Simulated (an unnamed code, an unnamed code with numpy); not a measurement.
# GaN: band edges against volume, part 2 of 2

How do the gap and the masses of GaN follow its volume? The cell was relaxed beforehand at this level; its volume lies 0.6 % under that of the starting entry.

unnamed code; DFT r2SCAN, spin-orbit coupling, plane waves, PAW; PAW set soft_1.

So far, gap on the ground-state mesh (eV): step 2 (tight relaxation) 2.17; step 8 (band edges, V/V0 = 1.02) 2.03; step 10 (band edges, V/V0 = 0.96) 2.44; step 12 (band edges, V/V0 = 1.04) 1.90; step 14 (band edges, V/V0 = 0.94) 2.58.

### 16. Band edges, V/V0 = 1.06

Contents of input.yaml:

```yaml
crystal:
  lattice:
    - [0.0, 2.2929850362, 2.2929850362]
    - [2.2929850362, 0.0, 2.2929850362]
    - [2.2929850362, 2.2929850362, 0.0]
  atoms:
    - { symbol: Ga, position: [0.0, 0.0, 0.0] }
    - { symbol: "N", position: [0.25, 0.25, 0.25] }
kpoints:
  mp_grid: { grid: [8, 8, 8] }
hamiltonian:
  xc: r2scan
  pseudopotentials: { kind: paw_fr, paw: { folder: soft_1 } }
scf:
  occupations: { method: gaussian, width: 0.01 }
  n_extra_bands: 16
output:
  eigenvalues: true
  eigenstates:
    kpoints:
      - [0.0, 0.0, 0.0]
      - [0.0, 0.002919519, 0.002919519]
      - [0.002919519, 0.0, 0.002919519]
      - [0.002919519, 0.002919519, 0.0]
      - [0.002064412, 0.002064412, 0.004128824]
      - [-0.002064412, 0.002064412, 0.0]
      - [0.002064412, 0.004128824, 0.002064412]
      - [-0.002064412, 0.0, 0.002064412]
      [... 98 more points cut here ...]
basis:
  ecutwfc: 600.0
magnetization:
  noncollinear: true
  spin_orbit: true
checkpoint:
  read: start.run
  write: ck
  compress: false
  write_wavefunctions: false
  write_every: 100000
```

Started as:

```
dft run input.yaml --threads 4 --pin off --max-ram 9216MiB --backend cpu --events-out ev --progress --plain --runs-dir out
```

It took 21 s on 4 threads of Intel Xeon at 2.50GHz (Skylake/Cascade Lake), shared host; peak memory 0.55 GiB.

Principal masses from central differences at 0.008 and 0.03 1/Å; none where several bands meet, where no mass tensor could be fitted or where the gap at the point is too small for a parabola. Band extrema:

```
      band  point  k1  k2  k3  valleys in the zone  degeneracy  E - E_VBM (eV)  direct gap there (eV)  m1 (m_e)  m2 (m_e)  m3 (m_e)  DOS mass of one valley (m_e)  conductivity mass (m_e)  non-parabolicity (1/eV)
conduction      Γ   0   0   0                    1           2           1.775                  1.775     0.145     0.145     0.145                         0.145                    0.145                        -
   valence      Γ   0   0   0                    1           4               0                  1.775         -         -         -                             -                        -                        -
```

The gap is 1.775 eV, -392 meV against the first member of the series.

### 17. Cell, V/V0 = 0.91

The cell differs from the one that the last finished run ended in (a 3.243 → 3.082 Å, b 3.243 → 3.082 Å, c 3.243 → 3.082 Å).

input.yaml, the sections that differ from step 16:

```yaml
crystal:
  lattice:
    - [0.0, 2.1792801492, 2.1792801492]
    - [2.1792801492, 0.0, 2.1792801492]
    - [2.1792801492, 2.1792801492, 0.0]
  atoms:
    - { symbol: Ga, position: [0.0, 0.0, 0.0] }
    - { symbol: "N", position: [0.25, 0.25, 0.25] }
scf:
  occupations: { method: gaussian, width: 0.02 }
output:
  forces: true
  stress: true
  eigenvalues: true
# kpoints, hamiltonian, basis, magnetization: as in step 16
# checkpoint: removed
```

Elapsed: 9.4 s, on 4 threads; peak memory 0.53 GiB.

The pressure is 22.63 GPa.

The run ends at a pressure of 22.63 GPa.

### 18. Band edges, V/V0 = 0.91

input.yaml, the sections that differ from step 17:

```yaml
scf:
  occupations: { method: gaussian, width: 0.01 }
  n_extra_bands: 16
output:
  eigenvalues: true
  eigenstates:
    kpoints:
      - [0.0, 0.0, 0.0]
      - [0.0, 0.002774746, 0.002774746]
      - [0.002774746, 0.0, 0.002774746]
      - [0.002774746, 0.002774746, 0.0]
      - [0.001962041, 0.001962041, 0.003924083]
      - [-0.001962041, 0.001962041, 0.0]
      - [0.001962041, 0.003924083, 0.001962041]
      - [-0.001962041, 0.0, 0.001962041]
      [... 98 more points cut here ...]
checkpoint:
  read: start.run
  write: ck
  compress: false
  write_wavefunctions: false
  write_every: 100000
# crystal, kpoints, hamiltonian, basis, magnetization: as in step 17
```

Wall time 19 s (4 threads); peak memory 0.52 GiB; 64 s of CPU time.

Principal masses from central differences at 0.008 and 0.03 1/Å; none where several bands meet, where no mass tensor could be fitted or where the gap at the point is too small for a parabola. Band extrema:

```
      band  point  k1  k2  k3  valleys in the zone  degeneracy  E - E_VBM (eV)  direct gap there (eV)  m1 (m_e)  m2 (m_e)  m3 (m_e)  DOS mass of one valley (m_e)  conductivity mass (m_e)  non-parabolicity (1/eV)
conduction      Γ   0   0   0                    1           2           2.802                  2.802     0.212     0.212     0.212                         0.212                    0.212                        -
   valence      Γ   0   0   0                    1           4               0                  2.802         -         -         -                             -                        -                        -
```

The gap is 2.802 eV, +635 meV against the first member of the series.

### 19. Cell, V/V0 = 0.88

The cell differs from the one that the last finished run ended in (a 3.082 → 3.048 Å, b 3.082 → 3.048 Å, c 3.082 → 3.048 Å).

input.yaml, the sections that differ from step 18:

```yaml
crystal:
  lattice:
    - [0.0, 2.1550639209, 2.1550639209]
    - [2.1550639209, 0.0, 2.1550639209]
    - [2.1550639209, 2.1550639209, 0.0]
  atoms:
    - { symbol: Ga, position: [0.0, 0.0, 0.0] }
    - { symbol: "N", position: [0.25, 0.25, 0.25] }
scf:
  occupations: { method: gaussian, width: 0.02 }
output:
  forces: true
  stress: true
  eigenvalues: true
# kpoints, hamiltonian, basis, magnetization: as in step 18
# checkpoint: removed
```

The job ended after 10 s (4 threads; peak memory 0.53 GiB).

The pressure is 32.93 GPa.

The run ends at a pressure of 32.93 GPa.

### 20. Band edges, V/V0 = 0.88

input.yaml, the sections that differ from step 19:

```yaml
scf:
  occupations: { method: gaussian, width: 0.01 }
  n_extra_bands: 16
output:
  eigenvalues: true
  eigenstates:
    kpoints:
      - [0.0, 0.0, 0.0]
      - [0.0, 0.002743913, 0.002743913]
      - [0.002743913, 0.0, 0.002743913]
      - [0.002743913, 0.002743913, 0.0]
      - [0.001940239, 0.001940239, 0.003880478]
      - [-0.001940239, 0.001940239, 0.0]
      - [0.001940239, 0.003880478, 0.001940239]
      - [-0.001940239, 0.0, 0.001940239]
      [... 98 more points cut here ...]
checkpoint:
  read: start.run
  write: ck
  compress: false
  write_wavefunctions: false
  write_every: 100000
# crystal, kpoints, hamiltonian, basis, magnetization: as in step 19
```

Elapsed: 23 s, on 4 threads; peak memory 0.52 GiB.

Principal masses from central differences at 0.008 and 0.03 1/Å; none where several bands meet, where no mass tensor could be fitted or where the gap at the point is too small for a parabola. Band extrema:

```
      band  point  k1  k2  k3  valleys in the zone  degeneracy  E - E_VBM (eV)  direct gap there (eV)  m1 (m_e)  m2 (m_e)  m3 (m_e)  DOS mass of one valley (m_e)  conductivity mass (m_e)  non-parabolicity (1/eV)
conduction      Γ   0   0   0                    1           2           3.027                  3.027     0.226     0.226     0.226                         0.226                    0.226                        -
   valence      Γ   0   0   0                    1           4               0                  3.027         -         -         -                             -                        -                        -
```

The gap is 3.027 eV, +859 meV against the first member of the series.

### 21. The series

This step: DFT r2SCAN, spin-orbit coupling, plane waves, PAW; PAW set soft_1 (unnamed code with numpy post-processing).

Volume imposed; symmetry fixes shape and sites; hole masses are thermal values and scatter by a few per cent. Series, by row:

```
V/V0  strain of the first free axis  strain of the second free axis  pressure (GPa)  volume (Å³/atom)  gap (eV)  VBM  CBM  electron conductivity mass (m_e)  hole conductivity mass (m_e)  next valence level below the top (eV)
0.88                              -                               -           32.93             10.01     3.027    Γ    Γ                             0.226                         0.932                                  0.004
0.91                              -                               -           22.63             10.35     2.802    Γ    Γ                             0.212                         0.949                                 0.0058
0.94                              -                               -           13.86             10.69     2.584    Γ    Γ                             0.198                         0.968                                 0.0075
0.96                              -                               -            8.74             10.92     2.443    Γ    Γ                             0.189                         0.979                                 0.0085
0.98                              -                               -            4.14             11.15     2.304    Γ    Γ                              0.18                          0.99                                 0.0094
   1                              -                               -               0             11.37     2.167    Γ    Γ                             0.171                             1                                 0.0103
1.02                              -                               -           -3.72              11.6     2.034    Γ    Γ                             0.163                          1.01                                 0.0111
1.04                              -                               -           -7.06             11.83     1.903    Γ    Γ                             0.154                          1.02                                 0.0119
1.06                              -                               -          -10.07             12.06     1.775    Γ    Γ                             0.145                          1.03                                 0.0126
```

### 22. Summary of results

```json
{
  "V/V0 = 0.88": "gap 3.027 eV, electron conductivity mass 0.226 mₑ, pressure 32.9 GPa",
  "V/V0 = 0.91": "gap 2.802 eV, electron conductivity mass 0.212 mₑ, pressure 22.6 GPa",
  "V/V0 = 0.94": "gap 2.584 eV, electron conductivity mass 0.198 mₑ, pressure 13.9 GPa",
  "V/V0 = 0.96": "gap 2.443 eV, electron conductivity mass 0.189 mₑ, pressure 8.7 GPa",
  "V/V0 = 0.98": "gap 2.304 eV, electron conductivity mass 0.18 mₑ, pressure 4.1 GPa",
  "V/V0 = 1": "gap 2.167 eV, electron conductivity mass 0.171 mₑ, pressure 0.0 GPa",
  "V/V0 = 1.02": "gap 2.034 eV, electron conductivity mass 0.163 mₑ, pressure -3.7 GPa",
  "V/V0 = 1.04": "gap 1.903 eV, electron conductivity mass 0.154 mₑ, pressure -7.1 GPa",
  "V/V0 = 1.06": "gap 1.775 eV, electron conductivity mass 0.145 mₑ, pressure -10.1 GPa"
}
```

**Reading.** A parabola through the 5 volumes nearest rest with the conduction minimum at Γ gives dE_g/dlnV = -6.74 eV at V/V0 = 1, and the pressures give a bulk modulus of 197 GPa there, so the gap moves by 34 meV/GPa. The structure type is kept, and no dislocations or phase changes relieve the strain. Masses in the series are curvatures where the edge is a single band and thermal averages where it is degenerate or crowded, so they are not all alike in kind. Semilocal functionals usually give gaps that are too small, and light masses that are too light along with them. The PAW files were made for PBE, whichever functional acts on the valence electrons.

[Launcher and loader lines and one remark on files are left out of these logs.]

[Logs are printed without paths, hosts, clocks, repeated set-up lines and the standing remarks that a program may print on its own settings, such as how far it seeks lower states.]

[Hosts, paths, dates, database ids (printed as entryN), source tags and the programs' standing remarks are cut or masked in the printed files.]
